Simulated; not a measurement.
## The substitutional impurity Lu_Al in AlN (P6_3mc) at charge 0

One charge state (0) of a substitutional impurity in AlN (P6_3mc), run in a cell of 72 host atoms with 1 Al taken out and 1 Lu put in.

Program: an electronic-structure code. Level of theory: plane-wave PAW DFT, r2SCAN; relaxation and single points of a defect supercell. Results are calculated unless marked as measured.

### Step 1. Starting point

The cell holds 72 atoms: 35 Al, 36 N and 1 Lu. Its edges and angles: a = 9.320 Å, b = 9.320 Å, c = 9.956 Å, α = 90.0°, β = 90.0°, γ = 120.0°. It derives from AlN (space group P6_3mc). Nearest the centre at fractional (0.444, 0.556, 0.500): Lu34 at 0.00 Å, N11 at 1.89 Å, N43 at 1.89 Å, N35 at 1.89 Å, N40 at 1.90 Å, Al9 at 3.07 Å, Al13 at 3.07 Å, Al41 at 3.07 Å.

Coordinates:

```xyz
72
Lattice="9.3196 0.0000 0.0000 -4.6598 8.0710 0.0000 0.0000 0.0000 9.9565" Properties=species:S:1:pos:R:3 pbc="T T T"
Al    1.5533    0.8968    2.4852
Al    0.0000    1.7936    4.9743
N     1.5533    0.8968    4.3848
N     0.0000    1.7936    1.8957
Al    1.5533    0.8968    7.4634
Al    0.0000    1.7936    9.9525
N     1.5533    0.8968    9.3631
N     0.0000    1.7936    6.8739
Al    0.0000    3.5871    2.4852
Al   -1.5533    4.4839    4.9743
N     0.0000    3.5871    4.3848
N    -1.5533    4.4839    1.8957
Al    0.0000    3.5871    7.4634
Al   -1.5533    4.4839    9.9525
N     0.0000    3.5871    9.3631
N    -1.5533    4.4839    6.8739
Al   -1.5533    6.2774    2.4852
Al   -3.1065    7.1742    4.9743
N    -1.5533    6.2774    4.3848
N    -3.1065    7.1742    1.8957
Al   -1.5533    6.2774    7.4634
Al   -3.1065    7.1742    9.9525
N    -1.5533    6.2774    9.3631
N    -3.1065    7.1742    6.8739
Al    4.6598    0.8968    2.4852
Al    3.1065    1.7936    4.9743
N     4.6598    0.8968    4.3848
N     3.1065    1.7936    1.8957
Al    4.6598    0.8968    7.4634
Al    3.1065    1.7936    9.9525
N     4.6598    0.8968    9.3631
N     3.1065    1.7936    6.8739
Al    3.1065    3.5871    2.4852
Lu    1.5533    4.4839    4.9743
N     3.1065    3.5871    4.3848
N     1.5533    4.4839    1.8957
Al    3.1065    3.5871    7.4634
Al    1.5533    4.4839    9.9525
N     3.1065    3.5871    9.3631
N     1.5533    4.4839    6.8739
Al    1.5533    6.2774    2.4852
Al    0.0000    7.1742    4.9743
N     1.5533    6.2774    4.3848
N     0.0000    7.1742    1.8957
Al    1.5533    6.2774    7.4634
Al    0.0000    7.1742    9.9525
N     1.5533    6.2774    9.3631
N     0.0000    7.1742    6.8739
Al    7.7663    0.8968    2.4852
Al    6.2130    1.7936    4.9743
N     7.7663    0.8968    4.3848
N     6.2130    1.7936    1.8957
Al    7.7663    0.8968    7.4634
Al    6.2130    1.7936    9.9525
N     7.7663    0.8968    9.3631
N     6.2130    1.7936    6.8739
Al    6.2130    3.5871    2.4852
Al    4.6598    4.4839    4.9743
N     6.2130    3.5871    4.3848
N     4.6598    4.4839    1.8957
Al    6.2130    3.5871    7.4634
Al    4.6598    4.4839    9.9525
N     6.2130    3.5871    9.3631
N     4.6598    4.4839    6.8739
Al    4.6598    6.2774    2.4852
Al    3.1065    7.1742    4.9743
N     4.6598    6.2774    4.3848
N     3.1065    7.1742    1.8957
Al    4.6598    6.2774    7.4634
Al    3.1065    7.1742    9.9525
N     4.6598    6.2774    9.3631
N     3.1065    7.1742    6.8739
```

Screening for the image-charge correction: ε∞ = (4.49, 4.49, 4.72), ε0 = (8.15, 8.15, 9.65), computed on the host (DFPT, PBEsol, on the r2SCAN cell), and a cell off the functional's own equilibrium shifts the ionic part.

The cell's shortest repeat is 9.3 Å.

### Step 2. Geometry, r2SCAN

Random displacements of about 0.05 Å break the site symmetry at the start, so that the relaxation can reach a distorted minimum if there is one. Forces are taken at one point at (¼, ¼, ¼).

Contents of q0.relax/input.yaml:

```yaml
crystal:
  lattice:
    - [9.31956554, 9.0e-08, 0.0]
    - [-4.65978284, 8.07098046, 0.0]
    - [0.0, 0.0, 9.95647772]
  atoms:
    - { symbol: Al, position: [0.22222222, 0.11111111, 0.24960167] }
    - { symbol: Al, position: [0.11111111, 0.22222222, 0.49960167] }
    - { symbol: "N", position: [0.22222222, 0.11111111, 0.44039833] }
    - { symbol: "N", position: [0.11111111, 0.22222222, 0.19039833] }
    - { symbol: Al, position: [0.22222222, 0.11111111, 0.74960167] }
    - { symbol: Al, position: [0.11111111, 0.22222222, 0.99960167] }
    - { symbol: "N", position: [0.22222222, 0.11111111, 0.94039833] }
    - { symbol: "N", position: [0.11111111, 0.22222222, 0.69039833] }
    - { symbol: Al, position: [0.22222222, 0.44444444, 0.24960167] }
    - { symbol: Al, position: [0.11111111, 0.55555556, 0.49960167] }
    - { symbol: "N", position: [0.22222222, 0.44444444, 0.44039833] }
    - { symbol: "N", position: [0.11111111, 0.55555556, 0.19039833] }
    - { symbol: Al, position: [0.22222222, 0.44444444, 0.74960167] }
    - { symbol: Al, position: [0.11111111, 0.55555556, 0.99960167] }
    - { symbol: "N", position: [0.22222222, 0.44444444, 0.94039833] }
    - { symbol: "N", position: [0.11111111, 0.55555556, 0.69039833] }
    - { symbol: Al, position: [0.22222222, 0.77777778, 0.24960167] }
    - { symbol: Al, position: [0.11111111, 0.88888889, 0.49960167] }
    - { symbol: "N", position: [0.22222222, 0.77777778, 0.44039833] }
    - { symbol: "N", position: [0.11111111, 0.88888889, 0.19039833] }
    - { symbol: Al, position: [0.22222222, 0.77777778, 0.74960167] }
    - { symbol: Al, position: [0.11111111, 0.88888889, 0.99960167] }
    - { symbol: "N", position: [0.22222222, 0.77777778, 0.94039833] }
    - { symbol: "N", position: [0.11111111, 0.88888889, 0.69039833] }
    - { symbol: Al, position: [0.55555556, 0.11111111, 0.24960167] }
    - { symbol: Al, position: [0.44444444, 0.22222222, 0.49960167] }
    - { symbol: "N", position: [0.55555556, 0.11111111, 0.44039833] }
    - { symbol: "N", position: [0.44444444, 0.22222222, 0.19039833] }
    - { symbol: Al, position: [0.55555556, 0.11111111, 0.74960167] }
    - { symbol: Al, position: [0.44444444, 0.22222222, 0.99960167] }
    - { symbol: "N", position: [0.55555556, 0.11111111, 0.94039833] }
    - { symbol: "N", position: [0.44444444, 0.22222222, 0.69039833] }
    - { symbol: Al, position: [0.55555556, 0.44444444, 0.24960167] }
    - { symbol: Lu, position: [0.44444444, 0.55555556, 0.49960167] }
    - { symbol: "N", position: [0.55555556, 0.44444444, 0.44039833] }
    - { symbol: "N", position: [0.44444444, 0.55555556, 0.19039833] }
    - { symbol: Al, position: [0.55555556, 0.44444444, 0.74960167] }
    - { symbol: Al, position: [0.44444444, 0.55555556, 0.99960167] }
    - { symbol: "N", position: [0.55555556, 0.44444444, 0.94039833] }
    - { symbol: "N", position: [0.44444444, 0.55555556, 0.69039833] }
    - { symbol: Al, position: [0.55555556, 0.77777778, 0.24960167] }
    - { symbol: Al, position: [0.44444444, 0.88888889, 0.49960167] }
    - { symbol: "N", position: [0.55555556, 0.77777778, 0.44039833] }
    - { symbol: "N", position: [0.44444444, 0.88888889, 0.19039833] }
    - { symbol: Al, position: [0.55555556, 0.77777778, 0.74960167] }
    - { symbol: Al, position: [0.44444444, 0.88888889, 0.99960167] }
    - { symbol: "N", position: [0.55555556, 0.77777778, 0.94039833] }
    - { symbol: "N", position: [0.44444444, 0.88888889, 0.69039833] }
    - { symbol: Al, position: [0.88888889, 0.11111111, 0.24960167] }
    - { symbol: Al, position: [0.77777778, 0.22222222, 0.49960167] }
    - { symbol: "N", position: [0.88888889, 0.11111111, 0.44039833] }
    - { symbol: "N", position: [0.77777778, 0.22222222, 0.19039833] }
    - { symbol: Al, position: [0.88888889, 0.11111111, 0.74960167] }
    - { symbol: Al, position: [0.77777778, 0.22222222, 0.99960167] }
    - { symbol: "N", position: [0.88888889, 0.11111111, 0.94039833] }
    - { symbol: "N", position: [0.77777778, 0.22222222, 0.69039833] }
    - { symbol: Al, position: [0.88888889, 0.44444444, 0.24960167] }
    - { symbol: Al, position: [0.77777778, 0.55555556, 0.49960167] }
    - { symbol: "N", position: [0.88888889, 0.44444444, 0.44039833] }
    - { symbol: "N", position: [0.77777778, 0.55555556, 0.19039833] }
    - { symbol: Al, position: [0.88888889, 0.44444444, 0.74960167] }
    - { symbol: Al, position: [0.77777778, 0.55555556, 0.99960167] }
    - { symbol: "N", position: [0.88888889, 0.44444444, 0.94039833] }
    - { symbol: "N", position: [0.77777778, 0.55555556, 0.69039833] }
    - { symbol: Al, position: [0.88888889, 0.77777778, 0.24960167] }
    - { symbol: Al, position: [0.77777778, 0.88888889, 0.49960167] }
    - { symbol: "N", position: [0.88888889, 0.77777778, 0.44039833] }
    - { symbol: "N", position: [0.77777778, 0.88888889, 0.19039833] }
    - { symbol: Al, position: [0.88888889, 0.77777778, 0.74960167] }
    - { symbol: Al, position: [0.77777778, 0.88888889, 0.99960167] }
    - { symbol: "N", position: [0.88888889, 0.77777778, 0.94039833] }
    - { symbol: "N", position: [0.77777778, 0.88888889, 0.69039833] }
  host:
    repeats: [3, 3, 2]
    atoms:
      - { symbol: Al, position: [0.66666667, 0.33333333, 0.49920333] }
      - { symbol: Al, position: [0.33333333, 0.66666667, 0.99920333] }
      - { symbol: "N", position: [0.66666667, 0.33333333, 0.88079667] }
      - { symbol: "N", position: [0.33333333, 0.66666667, 0.38079667] }
basis:
  ecutwfc: 500
  xc_grid: 2
hamiltonian:
  xc: r2scan
  pseudopotentials: { kind: paw, paw: { folder: soft_1 } }
kpoints:
  mp_grid: { grid: [1, 1, 1], shift: [0.25, 0.25, 0.25] }
scf:
  occupations: { method: fixed }
  max_iter: 100
output:
  forces: true
  charged_corrections:
    epsilon: [4.49, 4.49, 4.72]
    static_epsilon: [8.15, 8.15, 9.65]
    defect_position: [0.444444, 0.555556, 0.499602]
relax:
  f_tol: 0.02
  max_steps: 80
  random_displacement: { amplitude: 0.05, seed: 2180 }
checkpoint:
  write: "../q0.relax.run"
  compress: false
  write_wavefunctions: true
  write_every: 100000
```

Launch:

```bash
$ dft run input.yaml --threads 4 --pin off --max-ram 7536MiB --backend cpu --events-out ev --progress --plain --runs-dir out
```

Numbers of over 12 decimals in the logs are rounded to 6 here.

Log:

```text
[... repeated set-up lines and file paths are left out, and long positions are rounded to six places ...]
Engine: dft, aarch64-unknown-linux-gnu
Pseudopotentials: kind: paw
Pseudopotential: Al, paw, valence charge 3, recommended cutoff 500 eV (meta_gga), soft_1/Al.paw
Pseudopotential: N, paw, valence charge 5, recommended cutoff 500 eV (meta_gga), soft_1/N.paw
Pseudopotential: Lu, paw, valence charge 25, recommended cutoff 500 eV (meta_gga), soft_1/Lu.paw
Functional definition: r2SCAN
  parameter k0 = 0.174
  parameter k1 = 0.065
  parameter a1 = 4.9479
  exchange = r2scan_x(k0 = k0, k1 = k1, a1 = a1)
  correlation = r2scan_c
Crystal: 72 atoms, lattice volume = 748.907 Å³
Basis set: ecut = 500 eV, 18913 PW (Γ), exchange–correlation on 144×144×150 points (8 copies of the dense FFT grid, shifted against one another)
Bands: 227, of which v1, the nominal top of the filled ones, is band 155 counted from 1 (154 counted from 0)
Symmetry: 1 space group operations
k-points: 1
Non-local potential: Al, projectors of the file, l = 0: 2, l = 1: 2, l = 2: 1
Non-local potential: N, projectors of the file, l = 0: 2, l = 1: 2, l = 2: 1
Non-local potential: Lu, projectors of the file, l = 0: 3, l = 1: 2, l = 2: 2, l = 3: 3
PAW form: soft (Blöchl's): semilocal exchange-correlation on the pseudo side does not see the compensation charge
PAW frozen core: Al, regenerated for the run's functional (the file was generated under x = pbe(κ = 0.804, μ = 0.219515), c = pbe(β = 0.066725))
PAW frozen core: N, regenerated for the run's functional (the file was generated under x = pbe(κ = 0.804, μ = 0.219515), c = pbe(β = 0.066725))
PAW frozen core: Lu, regenerated for the run's functional (the file was generated under x = pbe(κ = 0.804, μ = 0.219515), c = pbe(β = 0.066725))
PAW one-centre angular grid: Al, 302 points (default); XC on 160 Gauss nodes
PAW one-centre angular grid: N, 302 points (default); XC on 160 Gauss nodes
PAW one-centre angular grid: Lu, 974 points (default); XC on 160 Gauss nodes
Initial density: superposition of atomic densities (chi_scale 0.1, normalization cell, long waves kept (reshape's long-wave potential 0.53 eV rms))
Initial wavefunctions: pseudopotential atomic-orbital guess
Functional: x = r2scan, c = r2scan; τ floored in thin density (d = 2e-4 eV/Å³)
SCF iter   1: F=—  HF=-47676.967351 eV  |F-HF|=—  |Δ(HF+E_count)|=         —  Δρ=1.38e-1  dr2=2.07e2  dr2_τ=2.01e1  ethr=3.10e-3  ⟨swp⟩=5.0  Hψ=726  notcnv=0  defer=70
preconditioner: auto → Resta (q_TF=auto, 2.355 Å⁻¹)  ε∞=3.4  [insulator: Δε(μ)=2.338 eV  Ē_g=15.297 eV  n_scr=162 (ndim 8)  ℏωp=23.6 eV  f_vac=0.000  ε∞_Penn≈3.4]
SCF iter   2: F=—  HF=-47624.080778 eV  |F-HF|=—  |Δ(HF+E_count)|=    5.29e1  Δρ=4.83e-2  dr2=1.87e1  dr2_τ=3.38e0  ethr=3.10e-3  ⟨swp⟩=4.0  Hψ=490  notcnv=0  defer=67
SCF iter   3: F=—  HF=-47626.081946 eV  |F-HF|=—  |Δ(HF+E_count)|=    2.00e0  Δρ=2.84e-2  dr2=4.95e0  dr2_τ=3.00e-1  ethr=3.10e-3  ⟨swp⟩=4.0  Hψ=632  notcnv=0  defer=68
SCF iter   4: F=—  HF=-47624.776593 eV  |F-HF|=—  |Δ(HF+E_count)|=    1.31e0  Δρ=1.72e-2  dr2=1.37e0  dr2_τ=1.25e-1  ethr=1.60e-3  ⟨swp⟩=4.0  Hψ=406  notcnv=0  defer=69
SCF iter   5: F=—  HF=-47624.762753 eV  |F-HF|=—  |Δ(HF+E_count)|=   1.38e-2  Δρ=5.70e-3  dr2=1.52e-1  dr2_τ=1.83e-2  ethr=4.43e-4  ⟨swp⟩=2.0  Hψ=393  notcnv=0  defer=69
SCF iter   6: F=—  HF=-47624.777129 eV  |F-HF|=—  |Δ(HF+E_count)|=   1.44e-2  Δρ=2.08e-3  dr2=2.31e-2  dr2_τ=3.46e-3  ethr=4.90e-5  ⟨swp⟩=4.0  Hψ=394  notcnv=0  defer=70
SCF iter   7: F=—  HF=-47624.775628 eV  |F-HF|=—  |Δ(HF+E_count)|=   1.50e-3  Δρ=4.50e-4  dr2=1.14e-3  dr2_τ=7.17e-5  ethr=7.45e-6  ⟨swp⟩=3.0  Hψ=281  notcnv=0  defer=70
SCF iter   8: F=—  HF=-47624.775483 eV  |F-HF|=—  |Δ(HF+E_count)|=   1.46e-4  Δρ=2.24e-4  dr2=2.91e-4  dr2_τ=1.18e-5  ethr=3.69e-7  ⟨swp⟩=3.0  Hψ=317  notcnv=0  defer=70
SCF iter   9: F=—  HF=-47624.775496 eV  |F-HF|=—  |Δ(HF+E_count)|=   1.28e-5  Δρ=9.43e-5  dr2=5.70e-5  dr2_τ=6.95e-6  ethr=9.37e-8  ⟨swp⟩=2.0  Hψ=314  notcnv=0  defer=70
SCF iter  10: F=-47624.775480 eV  HF=-47624.775484 eV  |F-HF|=4.35e-6  |Δ(HF+E_count)|=   1.15e-5  Δρ=3.28e-5  dr2=7.23e-6  dr2_τ=1.65e-6  ethr=3.23e-9  ⟨swp⟩=2.0  Hψ=776  notcnv=0
SCF 1 converged in 10 iterations: F = -47624.775480 eV  dr2 = 7.23e-6
  greatest PAW one-centre occupation: 0.998 electrons in one spin orbital (limit 2), on the Lu atom at site 33 (counted from 0), in its partial waves of l = 0
relax step   1: F+E_penalty+E_count = -47624.77547978 eV  Δ(F+E_penalty+E_count) = +0.000e0 eV  max|allowed force component| = 8.172e0 eV/Å  Δτ_max = 0.0000 Å  (10 SCF iters, dr2 threshold 1.00e-5 eV, accepted)
[... the SCF cycles and remarks between the steps are left out from here to the last step ...]
relax step   2: F+E_penalty+E_count = -47628.50764394 eV  Δ(F+E_penalty+E_count) = -3.732e0 eV  max|allowed force component| = 2.004e0 eV/Å  Δτ_max = 0.1817 Å  (7 SCF iters, dr2 threshold 1.00e-4 eV, accepted)
relax step   3: F+E_penalty+E_count = -47629.25508294 eV  Δ(F+E_penalty+E_count) = -7.474e-1 eV  max|allowed force component| = 1.744e-1 eV/Å  Δτ_max = 0.0709 Å  (6 SCF iters, dr2 threshold 1.00e-4 eV, accepted)
relax step   4: F+E_penalty+E_count = -47629.26922900 eV  Δ(F+E_penalty+E_count) = -1.415e-2 eV  max|allowed force component| = 4.575e-2 eV/Å  Δτ_max = 0.0104 Å  (6 SCF iters, dr2 threshold 1.90e-6 eV, accepted)
relax step   5: F+E_penalty+E_count = -47629.26916082 eV  Δ(F+E_penalty+E_count) = +6.818e-5 eV  max|allowed force component| = 1.493e-1 eV/Å  Δτ_max = 0.0123 Å  (7 SCF iters, rejected (line search))
relax step   6: F+E_penalty+E_count = -47629.26922975 eV  Δ(F+E_penalty+E_count) = -7.500e-7 eV  max|allowed force component| = 4.568e-2 eV/Å  Δτ_max = 0.0000 Å  (8 SCF iters, accepted)
relax step   7: F+E_penalty+E_count = -47629.26917634 eV  Δ(F+E_penalty+E_count) = +5.341e-5 eV  max|allowed force component| = 1.477e-1 eV/Å  Δτ_max = 0.0121 Å  (7 SCF iters, rejected (line search))
SCF iter   1: F=—  HF=-47629.269777 eV  |F-HF|=—  |Δ(HF+E_count)|=         —  Δρ=8.27e-4  dr2=4.81e-3  dr2_τ=7.82e-3  ethr=1.06e-5  ⟨swp⟩=5.0  Hψ=445  notcnv=0  defer=70
SCF iter   2: F=—  HF=-47629.270541 eV  |F-HF|=—  |Δ(HF+E_count)|=   7.64e-4  Δρ=2.12e-4  dr2=2.80e-4  dr2_τ=2.77e-5  ethr=1.55e-6  ⟨swp⟩=2.0  Hψ=392  notcnv=0  defer=70
SCF iter   3: F=—  HF=-47629.270535 eV  |F-HF|=—  |Δ(HF+E_count)|=   6.29e-6  Δρ=1.21e-4  dr2=3.11e-5  dr2_τ=2.90e-6  ethr=9.04e-8  ⟨swp⟩=2.0  Hψ=319  notcnv=0  defer=70
SCF iter   4: F=—  HF=-47629.269996 eV  |F-HF|=—  |Δ(HF+E_count)|=   5.39e-4  Δρ=6.56e-5  dr2=2.33e-5  dr2_τ=2.72e-6  ethr=1.00e-8  ⟨swp⟩=2.0  Hψ=319  notcnv=0  defer=69
SCF iter   5: F=—  HF=-47629.269982 eV  |F-HF|=—  |Δ(HF+E_count)|=   1.44e-5  Δρ=1.55e-5  dr2=1.15e-6  dr2_τ=2.42e-7  ethr=7.52e-9  ⟨swp⟩=2.0  Hψ=317  notcnv=0  defer=69
SCF iter   6: F=—  HF=-47629.269981 eV  |F-HF|=—  |Δ(HF+E_count)|=   8.96e-7  Δρ=6.05e-6  dr2=1.55e-7  dr2_τ=2.53e-8  ethr=3.70e-10  ⟨swp⟩=2.0  Hψ=317  notcnv=0  defer=69
SCF iter   7: F=-47629.269981 eV  HF=-47629.269981 eV  |F-HF|=6.62e-9  |Δ(HF+E_count)|=   1.17e-7  Δρ=2.55e-6  dr2=3.04e-8  dr2_τ=3.89e-9  ethr=3.23e-11  ⟨swp⟩=4.0  Hψ=695  notcnv=0
SCF 8 converged in 7 iterations: F = -47629.269981 eV  dr2 = 3.04e-8
relax step   8: F+E_penalty+E_count = -47629.26998081 eV  Δ(F+E_penalty+E_count) = -7.511e-4 eV  max|allowed force component| = 7.247e-3 eV/Å  Δτ_max = 0.0038 Å  (7 SCF iters, accepted)
NSCF: frozen V_eff on 1 k-points
the band table was solved once a step of the walk had ended and its energy, with any forces and stress, was formed, with the checks that follow a solve (1226 applications of the Hamiltonian). They found nothing against the state; [...]
iter 1 solved again at ethr=9.79e-12 eV; its pass at ethr=3.10e-3 eV (dr2=3.03e-8 eV) is discarded
SCF iter   1: F=—  HF=-47629.269981 eV  |F-HF|=—  |Δ(HF+E_count)|=         —  Δρ=2.55e-6  dr2=3.04e-8  dr2_τ=3.88e-9  ethr=9.79e-12  ⟨swp⟩=2.0  Hψ=637  notcnv=0
SCF iter   2: F=-47629.269981 eV  HF=-47629.269981 eV  |F-HF|=1.56e-9  |Δ(HF+E_count)|=   9.60e-9  Δρ=1.55e-6  dr2=1.19e-8  dr2_τ=8.73e-10  ethr=9.79e-12  ⟨swp⟩=3.0  Hψ=541  notcnv=0
SCF 9 converged in 2 iterations: F = -47629.269981 eV  dr2 = 1.19e-8
NSCF: frozen V_eff on 1 k-points
the band table was solved once a step of the walk had ended and its energy, with any forces and stress, was formed, with the checks that follow a solve (806 applications of the Hamiltonian). They found nothing against the state; [...]
SCF converged after 2 iterations
Free energy (F): -47629.269981 eV
Harris-Foulkes:  -47629.269981 eV  (|F-HF|=1.56e-9)
Internal energy: -47629.269981 eV  (E = F + TS)
E sigma→0 (E₀):  -47629.269981 eV
Fermi energy:    7.273458 eV
--- Per-component energies (eV) ---
  E_band       = 410.385160
  E_kinetic    = 6097.735038
  E_local      = -17296.161143  (includes V_loc(G=0)·N_el)
  E_nonlocal   = 2236.540129
  E_hartree    = 7120.230314
  E_xc         = -3645.571839
  E_vxc        = -4510.283485  (∫ρ·V_xc dr)
  E_paw        = -28734.565877  (= ΣΔE_a)
  E_vpaw       = -599.563211  (= ΣTr[D̂ρ^β])
  E_aug_tail   = 0.000331  (compensation charges beyond the density's cutoff)
  E_vtau       = 241.658583  (kinetic-family band-sum trace: ∫τ·v_τ [+ j·A + Jᵃ·Aᵃ] dr)
  E_ewald      = -13404.981922
  E_core_change = -2.495012  (= ΣΔE_core)
  E_smearing   = -0.000000  (= −TS)
  E_closure    = -0.000000  (closes the sum)
  Σ components = -47629.269981   (vs F -47629.269981, Δ=0.00e0)
--- Forces (eV/Å), atoms counted from 1 ---
  atom   1  Al     0.00058644     0.00046046    -0.00092598
  atom   2  Al    -0.00046746     0.00191947    -0.00334835
  [... 6 atoms left out ...]
  atom   9  Al     0.00354904     0.00123683     0.00081857
  [... 1 atom left out ...]
  atom  11  N     -0.00155100    -0.00170152     0.00301738
  [... 1 atom left out ...]
  atom  13  Al    -0.00480344    -0.00359147     0.00493971
  [... 20 atoms left out ...]
  atom  34  Lu     0.00274006     0.00087692    -0.00185678
  atom  35  N      0.00127368    -0.00019350     0.00422466
  [... 1 atom left out ...]
  atom  37  Al     0.00492476    -0.00277633     0.00300149
  [... 2 atoms left out ...]
  atom  40  N      0.00111178     0.00065290    -0.00709491
  atom  41  Al    -0.00117088    -0.00554977     0.00063878
  [... 1 atom left out ...]
  atom  43  N      0.00054455     0.00202386     0.00301939
  [... 1 atom left out ...]
  atom  45  Al    -0.00182355     0.00523960     0.00549021
  [... 27 atoms left out ...]
  max |Σ_I F_I| component: 1.15e-2 eV/Å
--- Band table (eV) ---
  k-point 0: bands = ["-47.0402", "-17.4554", "-17.4538", "-17.4079", [... 219 left out ...] "18.1752", "18.2081", "18.2715", "18.4285"]
--- Relaxed structure (8 steps of the walk, 6 accepted, 0 SCFs on fresh bases) ---
  F+E_penalty+E_count = -47629.26998081 eV   max|allowed force component| = 7.247e-3 eV/Å
  atoms:
    - { symbol: Al, position: [0.221946, 0.110066, 0.249985] }
    - { symbol: Al, position: [0.106177, 0.218269, 0.499747] }
    [... 6 atoms left out ...]
    - { symbol: Al, position: [0.215940, 0.440621, 0.245698] }
    [... 1 atom left out ...]
    - { symbol: N, position: [0.196376, 0.431115, 0.432473] }
    [... 1 atom left out ...]
    - { symbol: Al, position: [0.219696, 0.442474, 0.756331] }
    [... 20 atoms left out ...]
    - { symbol: Lu, position: [0.444451, 0.554387, 0.496339] }
    - { symbol: N, position: [0.567996, 0.430879, 0.432395] }
    [... 1 atom left out ...]
    - { symbol: Al, position: [0.556526, 0.442377, 0.756407] }
    [... 2 atoms left out ...]
    - { symbol: N, position: [0.444435, 0.554509, 0.711162] }
    - { symbol: Al, position: [0.558272, 0.782948, 0.245739] }
    [... 1 atom left out ...]
    - { symbol: N, position: [0.567754, 0.802505, 0.432527] }
    [... 1 atom left out ...]
    - { symbol: Al, position: [0.556462, 0.779239, 0.756306] }
    [... 27 atoms left out ...]
```

Wall time 1.7 min (4 threads of Arm Neoverse V2, shared host); peak memory 1.7 GiB; 6.5 min of CPU time.

(Continued in part 2 of 2.)

[Logs are printed without paths, hosts, clocks, repeated set-up lines and the standing remarks that a program may print on its own settings, such as how far it seeks lower states.]

[Hosts, paths, dates, database ids (printed as entryN), source tags and the programs' standing remarks are cut or masked in the printed files.]

[A defect's name tells the site on which it was built; relaxed atoms can leave that site.]

[For some hosts the program warned that the k-mesh of the response run may be too coarse for force constants and the static dielectric constant; such warnings are not shown here.]
